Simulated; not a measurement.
# PbI2 (P-3m1): the dielectric response by several routes

Aim: the electronic dielectric constant of PbI2 (P-3m1) by perturbation theory, a sum over states and the RPA step of G0W0.

Program: an electronic-structure code. Level of theory: linear response on PBE, plane waves, PAW. Results are calculated unless marked as measured.

Most raw output is cut from this account.

**1. The starting structure**

It takes space group P-3m1 (No. 164, trigonal). The conventional cell has a = 4.555 Å, b = 4.555 Å, c = 6.977 Å, α = 90.00°, β = 90.00°, γ = 120.00°. Nearest to Pb lie 6 I at 3.21 Å. Nearest to I lie 3 Pb at 3.21 Å. Farther neighbours and most contacts between anions are not listed.

The cell and positions come from the Crystallography Open Database and are kept as given unless a step says otherwise. Spin-orbit coupling is left out unless a step names it. The default PAW set here is soft_2. Its files were made with PBE.

**2. Response to a homogeneous field**

The response to a uniform field gives ε∞, a yardstick for the screening that GW builds on its mesh.

This step: dielectric response by perturbation theory, PBE, plane waves, PAW.

input.yaml

```yaml
crystal:
  lattice:
    - [4.555, 0.0, 0.0]
    - [-2.2775, 3.9447457142, 0.0]
    - [0.0, 0.0, 6.977]
  atoms:
    - { symbol: Pb, position: [0.0, 0.0, 0.0] }
    - { symbol: I, position: [0.3333333333, 0.6666666667, 0.265] }
    - { symbol: I, position: [0.6666666667, 0.3333333333, 0.735] }
kpoints:
  mp_grid: { grid: [6, 6, 4] }
hamiltonian:
  xc: pbe
scf:
  occupations: { method: fixed }
dielectric: {}
```

The run is started by

```
dft run input.yaml --threads 3 --pin off --max-ram 92160MiB --backend cuda --events-out ev --progress --plain --runs-dir out --devices 1 --max-vram 13GiB  # rebuilt from the run's record
```

It took 38 s on 1 × NVIDIA H100 80GB HBM3 (shared by 6 runs) with 3 threads of AMD EPYC 7R13 (Zen 3), shared host; peak memory 1.7 GiB.

Numbers from this step:

```yaml
stated_error_of_eps_infinity: 0.022
```

One over ε∞ averages 0.17, under the quarter of exact exchange in PBE0, which by this rule of thumb may open the gap too far.

High-frequency dielectric tensor:

```
6.72 0.00 0.00
0.00 6.72 0.00
0.00 0.00 4.98
```

Born effective charge (e), principal values of the symmetric part by kind of site:

| atom | atoms with these values | low | middle | high | mean |
| --- | --- | --- | --- | --- | --- |
| Pb1 | 1 | 1.81 | 4.09 | 4.09 | 3.33 |
| I2 | 2 | -2.04 | -2.04 | -0.90 | -1.66 |

In full for I2:

```
-2.04  0.00  0.00
 0.00 -2.04  0.00
 0.00  0.00 -0.90
```

**3. Independent-particle spectrum**

The independent-particle spectrum shows where the oscillator strength lies, before excitons and local fields.

This step: independent-particle optics on PBE, plane waves, PAW.

Changes to input.yaml since step 2:

```diff
@@ -15,2 +15,4 @@
   occupations: { method: fixed }
-dielectric: {}
+  n_extra_bands: 85
+output:
+  optics: { e_range: [0, 25], de: 0.1, sigma: 0.2 }
```

The job ended after 2.2 min (1 × NVIDIA H100 80GB HBM3 (shared by 6 runs) with 3 threads; peak memory 1.7 GiB; 6.1 min of CPU time).

Numbers from this step:

```
ε∞ without local fields (xx, yy, zz)                                   : 7.331, 7.331, 6.947
electrons in the f-sum (xx, yy, zz)                                    : 47.31, 47.31, 47.34
bands in the explicit sum (the static value is completed to all bands) : 109
```

The sum gives ε∞ = 7.33 and 6.95 without local fields.

Independent particles, no local fields, Gaussian width 0.2 eV. Table of ε₂ by photon energy; read off at these points:

```csv
photon energy (eV),xx=yy,zz
1.50,0,0
2.00,3.0e-4,0.0108
2.50,0.150,0.506
3.00,2.94,2.10
3.50,16.5,7.86
4.00,18.2,16.8
4.10,18.5,18.6
4.30,17.5,20.9
4.50,13.2,18.7
5.00,6.24,9.31
5.50,3.04,3.47
6.00,1.96,1.68
6.50,1.87,0.474
7.00,1.74,1.01
7.50,5.35,3.25
7.60,5.77,4.25
7.70,5.73,4.82
8.00,3.82,4.40
8.50,2.96,4.58
9.00,2.74,3.18
9.50,2.31,3.12
10.00,2.37,2.96
10.50,2.35,2.60
11.00,2.30,1.97
11.50,1.78,1.51
12.00,1.21,1.22
12.50,0.804,0.706
13.00,0.644,0.627
13.50,0.578,0.556
14.00,0.541,0.478
14.50,0.528,0.544
15.00,0.596,0.554
15.50,0.756,0.552
16.00,0.486,0.442
16.50,0.409,0.352
17.00,0.330,0.299
17.50,0.298,0.281
18.00,0.257,0.262
18.50,0.257,0.272
19.00,0.366,0.439
19.50,0.668,0.677
20.00,0.805,0.726
20.50,0.355,0.383
21.00,0.156,0.159
21.50,0.128,0.147
22.00,0.118,0.134
22.50,0.111,0.120
23.00,0.0953,0.102
23.50,0.110,0.121
24.00,0.135,0.129
24.50,0.132,0.135
25.00,0.129,0.147
```

The loss function has structure finer than the step of the table below, so its rows give means over 1 eV, whole bins alone (the curve runs from 0 to 25 eV). Peaks (eV: height): xx=yy 6.4: 0.532, 14.3: 1.85, 16.6: 2.07, 20.6: 2.41; zz 6.6: 1.68, 14.1: 2.11, 16.2: 2.20, 20.7: 2.32.

Independent particles, no local fields, Gaussian width 0.2 eV. Loss function against photon energy; means over each step:

```csv
photon energy (eV),xx=yy,zz
1,0,0
2,1.4e-4,0.00102
3,0.0127,0.0142
4,0.0498,0.0392
5,0.105,0.0727
6,0.388,0.297
7,0.303,0.482
8,0.246,0.193
9,0.362,0.285
10,0.421,0.326
11,0.404,0.378
12,0.523,0.505
13,1.14,1.11
14,1.80,1.89
15,1.46,1.71
16,1.82,2.00
17,1.81,1.59
18,0.988,0.842
19,0.585,0.603
20,1.30,1.28
21,1.50,1.43
22,0.441,0.484
23,0.257,0.277
24,0.256,0.253
```

**4. RPA screening from the G0W0 run**

Now the one-shot GW correction: screening in the RPA, then the self-energy of the levels asked for.

This step: G0W0 on PBE, plane waves, PAW.

input.yaml, the sections that differ from step 3:

```yaml
kpoints:
  mp_grid: { grid: [6, 6, 2] }
scf:
  occupations: { method: fixed }
gw:
  n_empty_bands: 805
  ecut_chi: 200.0
  qp_bands: [v2, c2]
  qp_kpoints: band_edges
  screening: { model: contour_deformation }
# crystal, hamiltonian: as in step 3
# output: removed
```

Elapsed: 95 s, on 1 × NVIDIA H100 80GB HBM3 (shared by 6 runs) with 3 threads; peak memory 3 GiB; 2.8 min of CPU time.

Numbers from this step:

```
bands summed                                 : 829
RPA ε∞ on this mesh (eigenvalues)            : 4.655, 6.261, 6.261
plane waves in the screening matrix          : 797
G0W0 gap on the mesh                         : 3.220 eV
k of the valence top                         : 0, 0, -0.5
k of the conduction bottom                   : 0, 0, -0.5
starting gap on the mesh                     : 2.215 eV
least direct G0W0 gap on the computed points : 3.220 eV
```

The gap on the mesh goes from 2.22 eV to 3.22 eV, a correction of +1.00 eV. Between the two edge states, bare exchange in place of the xc potential would open the gap by 5.46 eV, and correlation takes back 4.46 eV.

Mean over the mesh in bins of 0.25 1/Å. Static inverse dielectric function, diagonal against length of q+G:

```csv
length of q+G (Å⁻¹),"static inverse dielectric function, diagonal"
0.27,0.186
0.50,0.255
1.00,0.406
1.24,0.487
1.49,0.562
2.00,0.696
2.27,0.748
2.51,0.785
3.01,0.848
3.26,0.873
3.50,0.895
4.00,0.928
4.25,0.940
4.50,0.950
5.00,0.965
5.25,0.970
5.50,0.975
6.00,0.982
6.25,0.985
6.50,0.987
7.00,0.991
7.19,0.993
```

**5. The values together**

Times are wall times on 1 × NVIDIA H100 80GB HBM3 (shared by 6 runs) with 3 threads of AMD EPYC 7R13 (Zen 3), shared host, good to a factor of about two.

```csv
method,mesh,"ε∞, low",middle,high,mean,time
perturbation theory (local fields and xc kernel),6×6×4 (response on 144 points),4.98,6.72,6.72,6.14,38 s
sum over states (no local fields),6×6×4,6.95,7.33,7.33,7.20,2.2 min
"RPA with local fields, on the GW mesh",6×6×2,4.66,6.26,6.26,5.73,95 s
```

**6. Summary of results**

```
perturbation theory (local fields and xc kernel) : 4.98, 6.72, 6.72
sum over states (no local fields)                : 6.95, 7.33, 7.33
RPA with local fields, on the GW mesh            : 4.66, 6.26, 6.26
```

Mean Born effective charge: Pb1 3.33, I2 -1.66 e. The most distinct maxima of the ε₂ (xx=yy) lie at 4.1 and 7.6 eV, the highest at 4.1 eV. Distinct peaks of the loss function (xx=yy) stand at 6.4, 14.3, 16.6 and 20.6 eV; the one at 20.6 eV is strongest. The sum without local fields gives 7.20 in the mean against 6.14 by perturbation theory; local fields lower ε∞ and the xc kernel gives part of it back, though the sum also carries the error of its own mesh. The RPA values on the 6×6×2 mesh average 0.93 times those of perturbation theory (means 5.73 and 6.14, which can hide unlike anisotropies). Without the xc kernel RPA should lie a little lower, as the mean does. Ions are clamped, so the lattice part of the static constant is not in these numbers.

[Paths, hosts, dates, memory and timing lines, banners, echoed tables and standing remarks are left out of the program output.]

[Logs are printed without paths, hosts, clocks, repeated set-up lines and the standing remarks that a program may print on its own settings, such as how far it seeks lower states.]

[Runs of the session that timed out or met a known fault of the program may be left out.]

[Cells called generated may have been cut or substituted from an entry of the Crystallography Open Database or the Materials Project.]

[Hosts, paths, dates, database ids (printed as entryN), source tags and the programs' standing remarks are cut or masked in the printed files.]
